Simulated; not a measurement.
# The (100) face of rock-salt YN (8-atom slab): surface electronic structure, part 2 of 4

Wanted: the bands by layer, the work function or ionisation potential, and valence spectra of the (100) face of rock-salt YN (8-atom slab).

DFT, PBE, plane-wave PAW, default files, scalar-relativistic (the session's first sound run).

So far, gap on the k-mesh (eV): step 2 (the crystal that the slab is cut from) 0.179.

## (4) Bands by layer

This is the main run. States are solved along the surface zone's path and weighed by where they lie along the normal, since photoemission sees the top layers.

Contents of input.yaml:

```yaml
crystal:
  lattice:
    - [3.4485597718, 0.0, 0.0]
    - [-3.4485597718, 3.4485597718, 0.0]
    - [0.0, 0.0, 21.3155]
  atoms:
    - { symbol: "Y", position: [1.0, 1.0, 0.6694445215] }
    - { symbol: "N", position: [1.0, 0.5, 0.6677132962] }
    - { symbol: "N", position: [1.0, 1.0, 0.55720016] }
    - { symbol: "Y", position: [1.0, 0.5, 0.55720016] }
    - { symbol: "N", position: [1.0, 0.5, 0.44279984] }
    - { symbol: "Y", position: [1.0, 1.0, 0.44279984] }
    - { symbol: "N", position: [1.0, 1.0, 0.3322867038] }
    - { symbol: "Y", position: [1.0, 0.5, 0.3305554785] }
kpoints:
  mp_grid: { grid: [10, 10, 1] }
scf:
  occupations: { method: fermi_dirac, width: 0.02 }
  n_extra_bands: 8
hamiltonian:
  xc: pbe
  pseudopotentials: { kind: paw }
output:
  forces: true
  write_potential: true
  volumetric_format: []
  efg: { contact_densities: true }
  dos:
    projected: true
    de: 0.05
    e_range: [-30, 12]
    method: { smearing: { sigma: 0.12, scheme: gaussian } }
  eigenstates:
    kpoints:
      - [0.5, 0.0, 0.0]
      - [0.45833333, 0.0, 0.0]
      - [0.41666667, 0.0, 0.0]
      - [0.375, 0.0, 0.0]
      - [0.33333333, 0.0, 0.0]
      - [0.29166667, 0.0, 0.0]
      # [... 29 more points ...]
      - [0.05555556, 0.05555556, 0.0]
      - [0.02777778, 0.02777778, 0.0]
    e_range: [-8.0, 6.0]
    unfold:
      supercell_matrix: [[1, 0, 0], [0, 1, 0], [0, 0, 1]]
      layers: { axis: 3, edges: [0.140743, 0.4142, 0.5858, 0.586269, 0.859257] }
```

Launch:

```bash
$ dft run input.yaml --threads 4 --pin off --max-ram 8192MiB --backend cpu --events-out ev --progress --plain --runs-dir out
```

Numbers of over 12 decimals in the logs are rounded to 6 here.

The log of the run:

```text
[...]
Crystal: 8 atoms, lattice volume = 253.496 Å³
Basis set: ecut = 420 eV, 4915 PW (Γ), exchange–correlation on 48×72×288 points (8 copies of the dense FFT grid, shifted against one another)
Bands: 40, of which v1, the nominal top of the filled ones, is band 32 counted from 1 (31 counted from 0)
Symmetry: 16 space group operations
[...]
k-points: 21 of 100
[...]
SCF iter   1: F=—  HF=-16942.877904 eV  |F-HF|=—  |Δ(HF+E_count)|=         —  Δρ=1.81e-3  dr2=1.11e-1  ethr=1.77e-3  ⟨swp⟩=13.0  Hψ=4811  notcnv=0  defer=3
[...]
SCF iter   8: F=-16942.864126 eV  HF=-16942.864126 eV  |F-HF|=3.59e-8  |Δ(HF+E_count)|=   5.33e-7  Δρ=4.18e-6  dr2=4.54e-8  ethr=1.56e-10  ⟨swp⟩=22.1  Hψ=7197  notcnv=0
SCF 1 converged in 8 iterations: F = -16942.864126 eV  dr2 = 4.54e-8
[...]
SCF converged after 8 iterations
Free energy (F): -16942.864126 eV
[...]
Internal energy: -16942.864120 eV  (E = F + TS)
E sigma→0 (E₀):  -16942.864123 eV
Entropy (-TS):   -0.000006 eV (-0.001 meV/atom)
Fermi energy:    4.037701 eV
[...]
--- Forces (eV/Å), atoms counted from 1 ---
  atom   1  Y      0.00000000     0.00000000    -0.00465806
  atom   2  N      0.00000000     0.00000000     0.00170474
  atom   3  N      0.00000000     0.00000000     0.34772356
  atom   4  Y      0.00000000     0.00000000    -0.04537314
  atom   5  N      0.00000000     0.00000000    -0.34772356
  atom   6  Y      0.00000000     0.00000000     0.04537314
  atom   7  N      0.00000000     0.00000000    -0.00170474
  atom   8  Y      0.00000000     0.00000000     0.00465806
  max |Σ_I F_I| component: 4.16e-17 eV/Å
[...]
atom   1  Y  V_zz =   +17.487329   η = 0.0000   by run symmetry: allowed
            electrostatic potential = -5709.777103 V   contact ρ = 443892.093201 e/Å³
  atom   2  N  V_zz =    +1.411523   η = 0.0000   by run symmetry: allowed
            electrostatic potential = -511.730864 V   contact ρ = 1416.004735 e/Å³
  atom   3  N  V_zz =    +0.421185   η = 0.0000   by run symmetry: allowed
            electrostatic potential = -511.623692 V   contact ρ = 1415.470088 e/Å³
  atom   4  Y  V_zz =    -2.023692   η = 0.0000   by run symmetry: allowed
            electrostatic potential = -5710.593760 V   contact ρ = 443892.166447 e/Å³
  atom   5  N  V_zz =    +0.421185   η = 0.0000   by run symmetry: allowed
            electrostatic potential = -511.623692 V   contact ρ = 1415.470088 e/Å³
  atom   6  Y  V_zz =    -2.023692   η = 0.0000   by run symmetry: allowed
            electrostatic potential = -5710.593760 V   contact ρ = 443892.166447 e/Å³
  atom   7  N  V_zz =    +1.411523   η = 0.0000   by run symmetry: allowed
            electrostatic potential = -511.730864 V   contact ρ = 1416.004735 e/Å³
  atom   8  Y  V_zz =   +17.487329   η = 0.0000   by run symmetry: allowed
            electrostatic potential = -5709.777103 V   contact ρ = 443892.093201 e/Å³
--- Band table (eV; the first three rows and the last of 21) ---
  k-point 0: bands = [... 28 lower, 3.7105, 3.7105, 3.8853, 3.8853, 4.1762, 4.7427, 5.4915, 5.6975, ... 4 higher]
  k-point 1: bands = [... 28 lower, 3.2938, 3.3797, 3.4677, 3.6034, 4.7690, 5.2408, 5.5970, 5.9681, ... 4 higher]
  k-point 2: bands = [... 28 lower, 2.6279, 2.9041, 2.9347, 3.0086, 5.7881, 5.8863, 6.1444, 6.2083, ... 4 higher]
  k-point 20: bands = [... 28 lower, 3.3274, 3.3274, 3.3701, 3.3701, 4.8837, 4.8837, 6.2891, 6.2891, ... 4 higher]
```

It took 7.7 s on 4 threads of Arm Neoverse V2, shared host; peak memory 0.77 GiB.

This step gave:

* free energy: -16942.8641 eV
* gap on the k-mesh: 0.2909 eV
* share of occupied states in no projected shell: 0.0038 of the occupied states in the window
* upper vacuum level less the lowest empty level (Kohn–Sham affinity): 2.862 eV

A(k,E), total over k along the path and E. Zero: valence-band maximum.

Values in eV⁻¹, 12 rows by 16 columns, each cell a mean:
```
0.9 2.2 2.7 2.4 2.0 2.1 1.7 1.6 2.1 2.1 2.0 2.6 2.3 2.0 2.1 1.7
1.4 1.0 1.9 3.0 2.7 2.2 0.2 0.2 0.9 1.2 1.4 1.6 3.1 2.7 2.2 0.2
1.9 0.9 0.2 1.5 1.9 0.3 0.1 0.1 0.3 0.8 0.2 0.2 1.4 1.9 0.3 0.1
0.7 0.3 0.3 1.6 2.8 0.3 0.1 0.1 0.2 0.3 0.2 0.2 1.5 2.8 0.3 0.1
4.4 3.0 2.9 5.7 6.1 2.2 0.4 0.4 1.8 2.8 1.5 2.2 5.7 6.1 2.2 0.4
6.3 5.6 5.4 3.4 2.3 6.3 4.8 4.7 5.8 5.7 6.1 5.7 3.6 2.3 6.3 4.8
1.1 3.0 3.1 1.9 1.8 2.7 3.6 3.5 3.1 3.2 3.1 3.1 1.9 1.8 2.7 3.6
0.2 0.6 0.8 0.2 0.2 1.0 3.0 3.1 1.6 0.5 1.5 1.3 0.2 0.2 1.0 3.0
0.1 0.1 0.1 0.1 0.1 0.1 0.6 0.6 0.2 0.1 0.2 0.1 0.1 0.1 0.1 0.6
0.0 0.1 0.1 0.0 0.0 0.1 0.1 0.1 0.1 0.1 0.1 0.1 0.0 0.0 0.1 0.1
0.0 0.0 0.0 0.0 0.0 0.0 0.1 0.1 0.0 0.0 0.0 0.0 0.0 0.0 0.0 0.1
0.0 0.0 0.0 0.0 0.0 0.0 0.0 0.0 0.0 0.0 0.0 0.0 0.0 0.0 0.0 0.0
```
Columns: k along the path (Å⁻¹) from 0 to 5.15 (not evenly spaced); rows upwards: E (eV) from -7.55 to 3.39.

A(k,E), top over k along the path and E. Zero: valence-band maximum.

Values in eV⁻¹, 12 rows by 16 columns, each cell a mean:
```
0.37 0.90 0.99 0.58 0.37 0.70 0.74 0.69 0.84 0.83 0.79 0.94 0.58 0.37 0.70 0.74
0.54 0.35 0.65 1.12 1.02 0.82 0.07 0.06 0.29 0.41 0.45 0.56 1.13 1.02 0.82 0.07
0.63 0.28 0.08 0.49 0.65 0.10 0.03 0.03 0.11 0.25 0.06 0.07 0.46 0.65 0.10 0.03
0.25 0.11 0.11 0.53 0.95 0.09 0.04 0.04 0.07 0.10 0.07 0.08 0.48 0.95 0.09 0.04
1.58 1.08 1.00 1.65 1.60 0.80 0.15 0.15 0.63 1.01 0.56 0.78 1.65 1.60 0.80 0.15
1.52 1.52 1.51 0.99 0.72 1.79 1.67 1.65 1.68 1.58 1.76 1.62 1.03 0.72 1.79 1.67
0.24 0.75 0.81 0.44 0.42 0.72 0.79 0.76 0.87 0.79 0.89 0.85 0.45 0.42 0.72 0.79
0.04 0.14 0.17 0.05 0.04 0.21 0.84 0.87 0.33 0.12 0.31 0.26 0.05 0.04 0.21 0.84
0.02 0.03 0.03 0.02 0.02 0.03 0.13 0.13 0.04 0.03 0.04 0.04 0.02 0.02 0.03 0.13
0.01 0.02 0.02 0.01 0.01 0.02 0.03 0.03 0.02 0.02 0.02 0.02 0.01 0.01 0.02 0.03
0.01 0.01 0.01 0.01 0.01 0.01 0.01 0.01 0.01 0.01 0.01 0.01 0.01 0.01 0.01 0.01
0.01 0.01 0.01 0.01 0.01 0.01 0.01 0.01 0.01 0.01 0.01 0.01 0.01 0.01 0.01 0.01
```
Columns: k along the path (Å⁻¹) from 0 to 5.15 (not evenly spaced); rows upwards: E (eV) from -7.55 to 3.39.

A(k,E), middle over k along the path and E. Zero: valence-band maximum.

Values in eV⁻¹, 12 rows by 16 columns, each cell a mean:
```
0.20 0.39 0.61 0.81 0.67 0.61 0.15 0.21 0.42 0.39 0.38 0.63 0.80 0.67 0.61 0.15
0.33 0.33 0.48 0.61 0.49 0.48 0.03 0.03 0.29 0.42 0.49 0.37 0.62 0.49 0.48 0.03
0.60 0.29 0.07 0.50 0.56 0.10 0.03 0.03 0.12 0.27 0.06 0.06 0.48 0.56 0.10 0.03
0.22 0.12 0.12 0.57 0.89 0.09 0.04 0.04 0.08 0.10 0.07 0.08 0.50 0.89 0.09 0.04
1.25 0.86 0.88 2.41 2.94 0.65 0.13 0.13 0.51 0.78 0.39 0.65 2.36 2.94 0.65 0.13
3.26 2.50 2.34 1.42 0.84 2.72 1.46 1.43 2.46 2.54 2.57 2.44 1.51 0.84 2.72 1.46
0.63 1.49 1.48 1.03 0.96 1.29 1.98 1.98 1.33 1.64 1.36 1.37 1.04 0.96 1.29 1.98
0.08 0.37 0.49 0.10 0.08 0.56 1.37 1.39 0.93 0.29 0.91 0.75 0.10 0.08 0.56 1.37
0.03 0.05 0.06 0.03 0.03 0.06 0.35 0.36 0.08 0.05 0.08 0.07 0.03 0.03 0.06 0.35
0.02 0.03 0.03 0.02 0.02 0.03 0.05 0.05 0.03 0.03 0.03 0.03 0.02 0.02 0.03 0.05
0.01 0.02 0.02 0.01 0.01 0.02 0.02 0.02 0.02 0.02 0.02 0.02 0.01 0.01 0.02 0.02
0.01 0.01 0.01 0.01 0.01 0.01 0.01 0.01 0.01 0.01 0.01 0.01 0.01 0.01 0.01 0.01
```
Columns: k along the path (Å⁻¹) from 0 to 5.15 (not evenly spaced); rows upwards: E (eV) from -7.55 to 3.39.

Peaks of A(k,E) at the labelled points: for each region the eleven nearest the zero at most, each over 6 % of that point's highest, and the highest may be left out; weight and spread sum the levels within three half widths or 0.3 eV, so near peaks share levels. Peaks of the spectral function, the first 40 of 86 rows:

```
point  weight on  E (eV)  A (1/eV)  weight near the peak  rms spread of levels (eV)
(½,0)      total   -1.63      11.4                     8                      0.205
(½,0)      total   -1.23     6.034                     6                       0.19
(½,0)      total   -0.55     8.774                     4                      0.021
(½,0)      total    0.99      4.44                     2                          0
(½,0)      total    2.41     4.363                     2                          0
(½,0)        top   -1.63     2.236                 1.928                      0.229
(½,0)        top   -1.21     2.117                 1.529                      0.198
(½,0)        top   -0.53     3.203                 1.473                      0.021
(½,0)        top    0.99     1.533                 0.691                          0
(½,0)        top    2.41     1.698                 0.782                          0
(½,0)     middle   -1.63     6.901                 4.125                      0.147
(½,0)     middle   -0.55     2.389                  1.05                       0.02
(½,0)     middle    0.99     1.364                 0.614                          0
(½,0)     middle    2.41     0.962                 0.434                          0
    Γ      total   -2.27     3.507                     2                      0.081
    Γ      total   -1.37     2.982                     2                      0.181
    Γ      total   -1.01     3.539                     4                      0.347
    Γ      total   -0.53     9.687                     6                      0.173
    Γ      total   -0.15     7.773                     9                      0.292
    Γ      total    0.85     2.794                     1                          0
    Γ      total    1.81     3.779                     3                      0.174
    Γ      total    2.75     2.537                     1                          0
    Γ      total    3.27     2.401                     1                          0
    Γ        top   -2.23     0.857                 0.455                      0.078
    Γ        top   -1.37     1.166                 0.823                       0.18
    Γ        top   -1.03     1.157                 0.823                       0.18
    Γ        top   -0.51     1.457                 1.378                      0.164
    Γ        top   -0.15     3.046                 2.337                      0.222
    Γ        top    0.85     1.033                 0.388                          0
    Γ        top    1.63     1.369                 1.188                      0.179
    Γ        top    1.81     1.401                 1.188                      0.179
    Γ        top    1.99     1.301                 1.188                      0.179
    Γ        top    2.75     0.499                 0.184                          0
    Γ        top    3.25     0.285                 0.099                          0
    Γ     middle   -2.33     1.921                 1.083                      0.079
    Γ     middle   -0.55      6.85                 3.235                      0.055
    Γ     middle   -0.01     1.847                 1.145                      0.161
    Γ     middle    0.27     1.803                 1.145                      0.161
    Γ     middle    0.85     0.706                 0.222                          0
    Γ     middle    1.81     0.822                 0.431                      0.119
```

The DOS has structure finer than the step of the table below, so its rows give means over 1 eV, whole bins alone (the curve runs from -23.6 to 3.13 eV). Peaks (eV: height): total -21.6: 24.7, -21.1: 23.3, -20.7: 23.0, -1.7: 14.8; N 2p -3.2: 3.40, -1.7: 10.4; Y 4d -3.2: 1.78, -1.9: 3.91, 2.5: 2.86, 3.0: 3.82; N 2s -11.7: 6.25; Y 5s -12.1: 0.666, -2.7: 0.660, 2.1: 0.643, 2.5: 0.784.

* holds the states left over by the projection beside any projected weight of its own. Table of DOS by E, zero at the valence-band maximum; means over each step; values in states/eV/cell:

```
E (eV)  total     N 2p     Y 4d     N 2s     Y 5s    Y 5p*  Y 4p
   -23      0        0        0        0        0        0     0
   -22   4.94   0.0668   0.0734    0.110   0.0508        0  4.64
   -21   17.7    0.261    0.185    0.107    0.103        0  17.0
   -20   1.40   0.0117  0.00554  0.00140  0.00198        0  1.38
   -19      0        0        0        0        0        0     0
   -18      0        0        0        0        0        0     0
   -17      0        0        0        0        0        0     0
   -16      0        0        0        0        0        0     0
   -15      0        0        0        0        0        0     0
   -14      0        0        0        0        0        0     0
   -13  0.219   2.1e-4   0.0148    0.133   0.0643  0.00614     0
   -12   6.27  0.00493     1.03     4.44    0.467    0.322     0
   -11   1.51   9.3e-4    0.139     1.22   0.0577   0.0973     0
   -10      0        0        0        0        0        0     0
    -9      0        0        0        0        0        0     0
    -8      0        0        0        0        0        0     0
    -7      0        0        0        0        0        0     0
    -6      0        0        0        0        0        0     0
    -5      0        0        0        0        0        0     0
    -4  0.599    0.312    0.211  0.00492   0.0648  0.00585     0
    -3   4.33     2.60     1.16   0.0384    0.455   0.0835     0
    -2   10.4     7.14     2.66   0.0648    0.229    0.280     0
    -1   8.18     6.03     1.77   0.0351   0.0944    0.260     0
     0  0.529    0.439   0.0710  0.00120  0.00144   0.0156     0
     1  0.638    0.109    0.512  0.00125  0.00468   0.0103     0
     2   2.64    0.321     1.61   0.0439    0.398    0.271     0
```

Sums over each group's atoms; a table of it gives point samples, which can step over narrow peaks. DOS of the group against E, zero at the valence-band maximum; 7 of 20 lines; values in states/eV:

```
E (eV)  layer 1: N 2p  other layers: N 2p  layer 2: N 2p  layer 3: N 2p  layer 2: Y 4d  layer 3: Y 4d  layer 1: Y 4d
   -22         3.8e-4              3.8e-4         2.1e-4         2.1e-4         6.1e-4         6.1e-4         4.9e-4
   -20              0                   0         5.8e-6         5.8e-6              0              0              0
   -18              0                   0              0              0              0              0              0
   -16              0                   0              0              0              0              0              0
   -14              0                   0              0              0              0              0              0
   -12        0.00129             0.00129        0.00166        0.00166          0.407          0.407          0.246
   -10              0                   0              0              0              0              0              0
    -8              0                   0              0              0              0              0              0
    -6              0                   0              0              0              0              0              0
    -4         0.0113              0.0113         0.0431         0.0431         0.0288         0.0288         0.0103
    -2           1.43                1.43           2.61           2.61          0.919          0.919          0.686
     0         0.0858              0.0858         0.0230         0.0230        0.00504        0.00504        0.00424
     2         0.0784              0.0784         0.0602         0.0602          0.330          0.330          0.384
```

Simulated valence spectra by photon energy, shown to 13 eV, since a deeper line would dwarf them at some energies; the 100 % can be that line's tail at the edge; this run's widths, added to any smearing of the DOS itself: Gaussian 0.1 eV, Lorentzian 0.1 eV plus 0.03 an eV of depth. The intensity by binding energy, zero at the valence-band maximum; values in % of the maximum within 13 eV:

```
binding energy (eV)  21.2 eV  40.8 eV  150 eV  1486.7 eV  5414.7 eV
               -1.0    0.649    0.726   0.762      0.814      0.970
               -0.5     1.09     1.21    1.23       1.06       1.13
                0.0     3.79     4.52    4.20       2.01       1.64
                0.5     22.7     26.6    24.6       9.68       5.62
                1.0     58.3     63.1    60.4       31.1       17.7
                1.5     94.6     97.1    95.4       55.0       30.0
                2.0     82.8     79.7    81.7       51.3       29.5
                2.5     38.7     38.6    39.6       26.5       22.7
                3.0     31.0     29.0    30.9       23.8       20.8
                3.5     13.6     11.9    13.2       11.8       10.2
                4.0     3.69     3.29    3.72       3.76       3.66
                4.5     1.06     1.08    1.28       1.64       1.99
                5.0    0.610    0.688   0.874       1.38       1.84
                5.5    0.412    0.516   0.717       1.32       1.85
                6.0    0.302    0.425   0.654       1.34       1.93
                6.5    0.232    0.375   0.642       1.41       2.06
                7.0    0.185    0.351   0.671       1.53       2.23
                7.5    0.151    0.346   0.739       1.68       2.45
                8.0    0.125    0.358   0.857       1.90       2.73
                8.5    0.106    0.393    1.05       2.21       3.12
                9.0   0.0911    0.461    1.37       2.68       3.66
                9.5   0.0791    0.589    1.95       3.45       4.51
               10.0   0.0693    0.859    3.14       4.94       6.08
               10.5   0.0612     1.60    6.42       8.77       9.98
               11.0        -     5.29    22.9       27.2       28.2
               11.5        -     16.5    72.2       84.1       84.1
               12.0        -     16.9    74.0       90.6       91.4
               12.5        -     6.56    28.6       37.3       40.1
```

Maxima picked by a test of local sharpness, so broad peaks and shoulders can be missing; peaks within 0.45 eV of a curve's cut are left out. Valence peaks, by row:

```
photon energy (eV)  binding energy (eV)  height (% of the maximum within 13 eV)  main shell  its share (%)
              21.2                3.098                                   32.48        N 2p          59.98
              21.2                2.598                                   39.61        N 2p          65.81
              21.2                1.698                                     100        N 2p          66.83
              40.8                 21.1                                   75.34        Y 4p          96.55
              40.8                11.75                                   19.22        N 2s          82.52
              40.8                3.098                                   29.88        N 2p          84.47
              40.8                2.598                                   39.23        N 2p          87.46
              40.8                1.648                                     100        N 2p          88.48
               150                21.05                                   99.18        Y 4p          95.72
               150                11.75                                   84.02        N 2s          92.38
               150                3.098                                   32.07        N 2p          69.82
               150                2.598                                    40.4        N 2p          74.56
               150                1.648                                     100        N 2p          77.47
              1487                   21                                   834.8        Y 4p          99.48
              1487                 11.8                                     100        N 2s          82.02
              1487                3.098                                   25.49        Y 4d          70.63
              1487                2.598                                   27.68        Y 4d          67.55
              1487                1.798                                   58.98        Y 4d          78.27
              5415                   21                                    1474        Y 4p           99.7
              5415                 11.8                                     100        N 2s          80.32
              5415                3.098                                   22.06        Y 5s          46.89
              5415                2.598                                   24.19        Y 5s          47.84
              5415                1.848                                   32.48        Y 4d          68.22
```

[end of part 2 of 4]

[Logs are printed without paths, hosts, clocks, repeated set-up lines and the standing remarks that a program may print on its own settings, such as how far it seeks lower states.]

[Hosts, paths, dates, database ids (printed as entryN), source tags and the programs' standing remarks are cut or masked in the printed files.]

[Maps of the electrostatic potential energy from the program leave out the sawtooth potential of an applied field or a dipole correction, so their vacuum need not be flat; work functions include it.]
